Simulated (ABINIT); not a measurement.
# Te2W (P6_3/mmc): one start, several treatments of the self-energy

How much does the gap of Te2W (P6_3/mmc) depend on the approximation to the self-energy?

Main program and level: ABINIT 10.8.3; PBEsol and many-body steps on it, plane waves.

This is a report of a sequence of runs, with most program output left out.

### 1. Starting point

It takes space group P6_3/mmc (No. 194, hexagonal). Conventional cell: a = 3.562 Å, b = 3.562 Å, c = 14.847 Å, α = 90.00°, β = 90.00°, γ = 120.00°. Te has 3 W at 2.73 Å nearest. W has 6 Te at 2.73 Å nearest. Farther neighbours and most contacts between anions are not listed.

Coordinates:

```cif
data_structure
_symmetry_space_group_name_H-M 'P6_3/mmc'
_symmetry_Int_Tables_number 194
_cell_length_a 3.5615
_cell_length_b 3.5615
_cell_length_c 14.8472
_cell_angle_alpha 90.000
_cell_angle_beta 90.000
_cell_angle_gamma 120.000
_cell_volume 163.10
loop_
_atom_site_label
_atom_site_type_symbol
_atom_site_symmetry_multiplicity
_atom_site_Wyckoff_symbol
_atom_site_fract_x
_atom_site_fract_y
_atom_site_fract_z
_atom_site_occupancy
Te1 Te 4 f 0.33333 0.66667 0.87082 1
W1 W 2 c 0.33333 0.66667 0.25000 1
```

The cell and positions are those that the Materials Project relaxed with its own functionals (PBE, PBE+U or r2SCAN), kept fixed. Spin-orbit coupling is left out unless a step names it.

### 2. Empty states on the mesh, 3×3×1 mesh, 298 bands

This step: ABINIT 10.8.3; DFT, PBEsol, plane waves, norm-conserving pseudopotentials.

The sums over transitions need many empty states on a uniform mesh; this step solves for them.

The input, run.abi:

```
acell 3*1.0 Angstrom
rprim 
  3.561546647824 -0.000000000006 0.000000000000
  -1.780773323907 3.084389873782 0.000000000000
  0.000000000000 0.000000000000 14.847225700000
ntypat 2
znucl 52 74
natom 6
typat 1 1 1 1 2 2
xred 
  0.333333333333 0.666666666667 0.870815100000
  0.666666666667 0.333333333333 0.129184900000
  0.666666666667 0.333333333333 0.370815100000
  0.333333333333 0.666666666667 0.629184900000
  0.333333333333 0.666666666667 0.250000000000
  0.666666666667 0.333333333333 0.750000000000
pp_dirpath "pseudos"
pseudos "Te.upf, W.upf"
ecut 34
ngkpt 3 3 1
nshiftk 1
shiftk 0 0 0
kptopt 1
chksymbreak 0
iscf -2
irdden 1
istwfk *1
nband 298
nbdbuf 26
tolwfr 1e-09
nstep 60
prtvol 0
indata_prefix "in"
outdata_prefix "out"
tmpdata_prefix "tmp"
```

The run is started by

```sh
> OMP_NUM_THREADS=1 mpirun -n 8 abinit run.abi > log
```

Elapsed: 4.8 min, on 8 MPI ranks of Intel Xeon Platinum 8488C (Sapphire Rapids), shared host; peak memory 0.85 GiB; 39 min of CPU time.

Numbers from this step:

```yaml
gap: 0.9396 eV
k_of_the_valence_top: 0.3333, 0.3333, 0
k_of_the_conduction_bottom: 0.3333, 0.3333, 0
least_direct_gap: 0.9396 eV
k_points_computed: 3
lowest_point_of_the_top_converged_band_above_the_valence_top: 61.3573 eV
```

On this mesh the gap is 0.940 eV.

The density comes from a self-consistent run that is not shown.

### 3. Screening, 3×3×1 mesh, 272 bands, screening to 152.4 eV

The RPA dielectric matrix is built and inverted for each q.

This step: RPA screening on PBEsol, plane waves, norm-conserving pseudopotentials.

Changes to run.abi since step 2:

```diff
@@ -24,10 +24,11 @@
 chksymbreak 0
-iscf -2
-irdden 1
 istwfk *1
-nband 298
-nbdbuf 26
-tolwfr 1e-09
-nstep 60
-prtvol 0
+occopt 1
+irdwfk 1
+optdriver 3
+nband 272
+ecuteps 5.6
+inclvkb 2
+awtr 1
+symchi 1
 indata_prefix "in"
```

It took 2.3 min on 8 MPI ranks; peak memory 3.8 GiB; 18 min of CPU time.

Numbers from this step:

```
ε∞ with local fields, on this mesh, along the program's q direction : 27.54
the same without local fields                                       : 32.07
plasma frequency                                                    : 27.89 eV
plane waves in the screening matrix                                 : 713
```

Local fields lower ε∞ by 14 %. On a Γ-centred mesh this coarse the value itself is usually too large, while a short band sum pulls it down.

### 4. G0W0, Godby-Needs plasmon pole

The self-energy is evaluated for the states that the input lists, and the levels follow from it, in one-shot runs by the linearised quasiparticle equation.

This step: G0W0 on PBEsol, plane waves, norm-conserving pseudopotentials.

Changes to run.abi since step 3:

```diff
@@ -27,8 +27,17 @@
 irdwfk 1
-optdriver 3
+optdriver 4
 nband 272
+gwcalctyp 0
+ecutsigx 34
+symsigma 1
+nkptgw 2
+kptgw 
+  0.3333333333 0.3333333333 0.0000000000
+  0.0000000000 0.0000000000 0.0000000000
+bdgw 
+  45 48
+  45 48
 ecuteps 5.6
-inclvkb 2
-awtr 1
-symchi 1
+irdscr 1
+ppmodel 1
 indata_prefix "in"
```

Elapsed: 32 s, on 8 MPI ranks; peak memory 2.8 GiB.

Numbers from this step:

```yaml
g0w0_gap_on_the_points_computed: 1.531 eV
starting_gap_on_the_mesh: 0.9396 eV
k_of_the_valence_top: 0.3333, 0.3333, 0
k_of_the_conduction_bottom: 0.3333, 0.3333, 0
z_at_the_valence_top: 0.774
z_at_the_conduction_bottom: 0.769
least_direct_g0w0_gap_on_the_computed_points: 1.531 eV
```

The gap on the mesh goes from 0.94 eV to 1.53 eV, a correction of +0.59 eV.

### 5. G0W0, Hybertsen-Louie plasmon pole

Changes to run.abi since step 4:

```diff
@@ -41,3 +41,3 @@
 irdscr 1
-ppmodel 1
+ppmodel 2
 indata_prefix "in"
```

Run time: 42 s. Hardware: 8 MPI ranks; peak memory 2.6 GiB.

Numbers from this step:

- G0W0 gap on the points computed: 1.603 eV
- starting gap on the mesh: 0.9396 eV
- k of the valence top: 0.3333, 0.3333, 0
- k of the conduction bottom: 0.3333, 0.3333, 0
- Z at the valence top: 0.833
- Z at the conduction bottom: 0.83
- least direct G0W0 gap on the computed points: 1.603 eV

Against G0W0 in ABINIT (3×3×1 mesh, 272 bands, screening to 152.4 eV, Godby-Needs plasmon pole), the gap moves by +0.072 eV.

### 6. G0W0, von der Linden-Horsch plasmon pole

Changes to run.abi since step 5:

```diff
@@ -41,3 +41,3 @@
 irdscr 1
-ppmodel 2
+ppmodel 3
 indata_prefix "in"
```

The job ended after 47 s (8 MPI ranks; peak memory 2.4 GiB; 6.2 min of CPU time).

Numbers from this step:

```yaml
g0w0_gap_on_the_points_computed: 1.616 eV
starting_gap_on_the_mesh: 0.9396 eV
k_of_the_valence_top: 0.3333, 0.3333, 0
k_of_the_conduction_bottom: 0.3333, 0.3333, 0
least_direct_g0w0_gap_on_the_computed_points: 1.616 eV
```

Against G0W0 in ABINIT (3×3×1 mesh, 272 bands, screening to 152.4 eV, Godby-Needs plasmon pole), the gap moves by +0.085 eV.

### 7. G0W0, Engel-Farid plasmon pole

Changes to run.abi since step 6:

```diff
@@ -41,3 +41,3 @@
 irdscr 1
-ppmodel 3
+ppmodel 4
 indata_prefix "in"
```

Wall time 39 s (8 MPI ranks); peak memory 2.4 GiB; 5.2 min of CPU time.

This step gave:

```yaml
g0w0_gap_on_the_points_computed: 1.541 eV
starting_gap_on_the_mesh: 0.9396 eV
k_of_the_valence_top: 0.3333, 0.3333, 0
k_of_the_conduction_bottom: 0.3333, 0.3333, 0
least_direct_g0w0_gap_on_the_computed_points: 1.541 eV
```

Against G0W0 in ABINIT (3×3×1 mesh, 272 bands, screening to 152.4 eV, Godby-Needs plasmon pole), the gap moves by +0.010 eV.

### 8. One-shot SEX

This step: one-shot SEX on PBEsol, plane waves, norm-conserving pseudopotentials.

Changes to run.abi since step 7:

```diff
@@ -29,3 +29,3 @@
 nband 272
-gwcalctyp 0
+gwcalctyp 6
 ecutsigx 34
@@ -41,3 +41,2 @@
 irdscr 1
-ppmodel 4
 indata_prefix "in"
```

Elapsed: 8.2 s, on 8 MPI ranks; peak memory 1.6 GiB; 61 s of CPU time.

This step gave:

* quasiparticle gap on the points computed: 2.058 eV
* starting gap on the mesh: 0.9396 eV
* k of the valence top: 0.3333, 0.3333, 0
* k of the conduction bottom: 0.3333, 0.3333, 0
* least direct quasiparticle gap on the computed points: 2.058 eV

Against G0W0 in ABINIT (3×3×1 mesh, 272 bands, screening to 152.4 eV, Godby-Needs plasmon pole), the gap moves by +0.527 eV.

### 9. One-shot COHSEX

This step: one-shot COHSEX on PBEsol, plane waves, norm-conserving pseudopotentials.

Changes to run.abi since step 8:

```diff
@@ -29,3 +29,3 @@
 nband 272
-gwcalctyp 6
+gwcalctyp 7
 ecutsigx 34
```

Run time: 10 s. Hardware: 8 MPI ranks; peak memory 1.8 GiB; 77 s of CPU time.

This step gave:

```
quasiparticle gap on the points computed              : 1.546 eV
starting gap on the mesh                              : 0.9396 eV
k of the valence top                                  : 0.3333, 0.3333, 0
k of the conduction bottom                            : 0.3333, 0.3333, 0
least direct quasiparticle gap on the computed points : 1.546 eV
```

Against G0W0 in ABINIT (3×3×1 mesh, 272 bands, screening to 152.4 eV, Godby-Needs plasmon pole), the gap moves by +0.015 eV.

### 10. One-shot Hartree-Fock

This step: one-shot Hartree-Fock on PBEsol, plane waves, norm-conserving pseudopotentials.

Changes to run.abi since step 9:

```diff
@@ -28,4 +28,4 @@
 optdriver 4
-nband 272
-gwcalctyp 7
+nband 50
+gwcalctyp 5
 ecutsigx 34
@@ -39,4 +39,4 @@
   45 48
-ecuteps 5.6
-irdscr 1
+ixc_sigma 40
+fftgw 31
 indata_prefix "in"
```

The job ended after 7.4 s (8 MPI ranks; peak memory 1.4 GiB).

This step gave:

```
quasiparticle gap on the points computed              : 6.494 eV
starting gap on the mesh                              : 0.9396 eV
k of the valence top                                  : 0, 0, 0
k of the conduction bottom                            : 0.3333, 0.3333, 0
least direct quasiparticle gap on the computed points : 6.852 eV
```

Against G0W0 in ABINIT (3×3×1 mesh, 272 bands, screening to 152.4 eV, Godby-Needs plasmon pole), the gap moves by +4.963 eV.

### 11. The runs together

Times are wall times on 8 MPI ranks of Intel Xeon Platinum 8488C (Sapphire Rapids), shared host, good to a factor of about two. A run's time includes the screening step that it read.

| run | mesh | bands | screening cutoff (eV) | DFT gap (eV) | gap on the mesh (eV) | direct (eV) | ε∞ used | time |
| --- | --- | --- | --- | --- | --- | --- | --- | --- |
| G0W0, Godby-Needs plasmon pole | 3×3×1 | 272 | 152.4 | 0.940 | 1.531 | 1.531 | 27.54 | 2.8 min |
| G0W0, Hybertsen-Louie plasmon pole | 3×3×1 | 272 | 152.4 | 0.940 | 1.603 | 1.603 | 27.54 | 3 min |
| G0W0, von der Linden-Horsch plasmon pole | 3×3×1 | 272 | 152.4 | 0.940 | 1.616 | 1.616 | 27.54 | 3.1 min |
| G0W0, Engel-Farid plasmon pole | 3×3×1 | 272 | 152.4 | 0.940 | 1.541 | 1.541 | 27.54 | 2.9 min |
| one-shot SEX | 3×3×1 | 272 | 152.4 | 0.940 | 2.058 | 2.058 | 27.54 | 2.4 min |
| one-shot COHSEX | 3×3×1 | 272 | 152.4 | 0.940 | 1.546 | 1.546 | 27.54 | 2.4 min |
| one-shot Hartree-Fock | 3×3×1 | - | - | 0.940 | 6.494 | 6.852 | - | 7.4 s |

### 12. Results

| Item | Value |
| --- | --- |
| G0W0, Godby-Needs plasmon pole | 1.531 eV |
| G0W0, Hybertsen-Louie plasmon pole | 1.603 eV |
| G0W0, von der Linden-Horsch plasmon pole | 1.616 eV |
| G0W0, Engel-Farid plasmon pole | 1.541 eV |
| one-shot SEX | 2.058 eV |
| one-shot COHSEX | 1.546 eV |
| one-shot Hartree-Fock | 6.494 eV |
| known limits | not at the basis limit; exchange with frozen shells missing; mesh may overstate the screening; no spin-orbit coupling; coarse k mesh |

G0W0, Hybertsen-Louie plasmon pole: +0.072 eV against G0W0, Godby-Needs plasmon pole. G0W0, von der Linden-Horsch plasmon pole: +0.085 eV against G0W0, Godby-Needs plasmon pole. G0W0, Engel-Farid plasmon pole: +0.010 eV against G0W0, Godby-Needs plasmon pole. One-shot SEX: +0.527 eV against G0W0, Godby-Needs plasmon pole. One-shot COHSEX: +0.015 eV against G0W0, Godby-Needs plasmon pole. One-shot Hartree-Fock: +4.963 eV against G0W0, Godby-Needs plasmon pole. Bare exchange alone opens the gap to 6.49 eV; against G0W0, correlation takes back 4.96 eV. Bands and cutoff are finite, so the gap is not at the basis limit. The miss can reach some tenths of an eV and take either sign; the mesh is an error of its own. In the G0W0 runs levels were corrected at 2 k points alone, so a gap called «on the mesh» is the least over those, and an edge elsewhere would be missed. The 3×3×1 mesh is coarse for this cell, which bears on the long-range parts of exchange and screening. The norm-conserving file of at least one element keeps a d shell over frozen s and p shells of the same row. Exchange with those shells is missing from the self-energy, an error of 0.3 to 0.9 eV in cases checked, whose sign depends on which edge lies on those atoms. For the PBEsol start: The RPA ε∞ on this mesh reaches over 25; with a narrow direct gap a coarse mesh can overstate it, and the correction is then too small. The many-body steps are scalar-relativistic: spin-orbit coupling is not in them.

[Paths, hosts, dates, memory and timing lines, banners, echoed tables and standing remarks are left out of the program output.]

[Logs are printed without paths, hosts, clocks, repeated set-up lines and the standing remarks that a program may print on its own settings, such as how far it seeks lower states.]

[Runs of the session that timed out or met a known fault of the program may be left out.]

[Hosts, paths, dates, database ids (printed as entryN), source tags and the programs' standing remarks are cut or masked in the printed files.]

[G0W0 gaps are taken among the corrected bands and points alone; a level outside them can change the order at an edge.]

[Where the unnamed code stands beside ABINIT at settings called matched, ABINIT's density can come from a denser mesh and the files from another edition; pairs whose starting gaps differed by over 0.03 eV were left out, so agreement reads better than it is.]
